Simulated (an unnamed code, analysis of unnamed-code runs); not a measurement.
## Al2O3 (hole on O): energy with the carrier kept on the first site against fraction of the hop, fitted and tested on a withheld row

System: Al2O3 (hole on O), 32 Al and 48 O in the cell. Cell as run: a = 10.278, b = 10.278, c = 10.278 Å, angles 55.3, 55.3, 55.3°, 80 atoms. From the study “Can an added hole hop between O atoms in Al2O3 (R-3c)?”.

Method: energies of the points on the straight line between the two relaxed structures, PBEsol+U (O p 7.0 eV); PAW set soft_1 (analysis of the unnamed code runs 0.2.0). Settings shared by all rows: cutoff 420 eV, 1×1×1 k-mesh, smearing width 0.01 eV. The cell carries charge +1 in a uniform background. A straight line need not be the lowest path, so the true barrier at this U can be lower, or higher if the ends can still break their symmetry.

Atoms on the straight line between the two relaxed structures; the second site's minimum lies at 0.000 eV.

The table, with one value held back:

```csv
fraction of the hop,energy with the carrier kept on the first site (eV)
0,0.000
0.125,0.048
0.25,?
0.375,0.418
0.5,0.731
0.625,1.119
```

**Question.** Choose a law, fit it, and give the withheld energy with the carrier kept on the first site (fraction of the hop = 0.25).

**Law.** A carrier kept on its first site sees a nearly harmonic surface as the atoms move towards the structure of the second site, so its energy rises as λ x² from the minimum, with a cubic term for anharmonicity. In symbols, E = c2 x² + c3 x³, with energy with the carrier kept on the first site in eV.

**Fit.** Least squares on 4 rows gives c2 = 3.14398 and c3 = -0.44592.

```csv
fraction of the hop,computed,fit,computed − fit
0.125,0.048,0.0483,-0.0003
0.375,0.418,0.4186,-0.0006
0.5,0.731,0.7303,0.0007
0.625,1.119,1.1193,-0.0003
```

Carried on to x = 1 the fit gives c2 + c3 = 2.7 eV, an estimate of the reorganisation energy beyond the rows computed; at x = 1/2 it gives 0.73 eV.

**Prediction.** At fraction of the hop = 0.25 the law predicts 0.1895 eV. The computed value is 0.188 eV, 0.0015 below the prediction. The row lies between fitted rows, so this is an interpolation. The miss is 3 times the rms residual of the fit, 0.0005.

Wall times in the study that this comes from, which may hold more runs than are used here (unnamed code, Al2O3, 80 atoms, k-mesh 1×1×1, cutoff 420 eV), all on 8 threads of Arm Neoverse N1, shared host:

| run | level | charge | runs | wall time |
| --- | --- | --- | --- | --- |
| relaxation of atoms | PBEsol+U | 0 | 1 | 21 s |
| relaxation of atoms | PBEsol+U, spin-polarised | +1 | 2 | 90 s to 1.9 min each |
| SCF, from a saved state | PBEsol+U, spin-polarised | +1 | 10 | 17 to 22 s each |
| SCF | PBEsol+U, spin-polarised | +1 | 1 | 30 s |

Each time is that of one step. Some steps read the files of earlier runs, which need not all be listed here.

[Logs are printed without paths, hosts, clocks, repeated set-up lines and the standing remarks that a program may print on its own settings, such as how far it seeks lower states.]

[Hosts, paths, dates, database ids (printed as entryN), source tags and the programs' standing remarks are cut or masked in the printed files.]
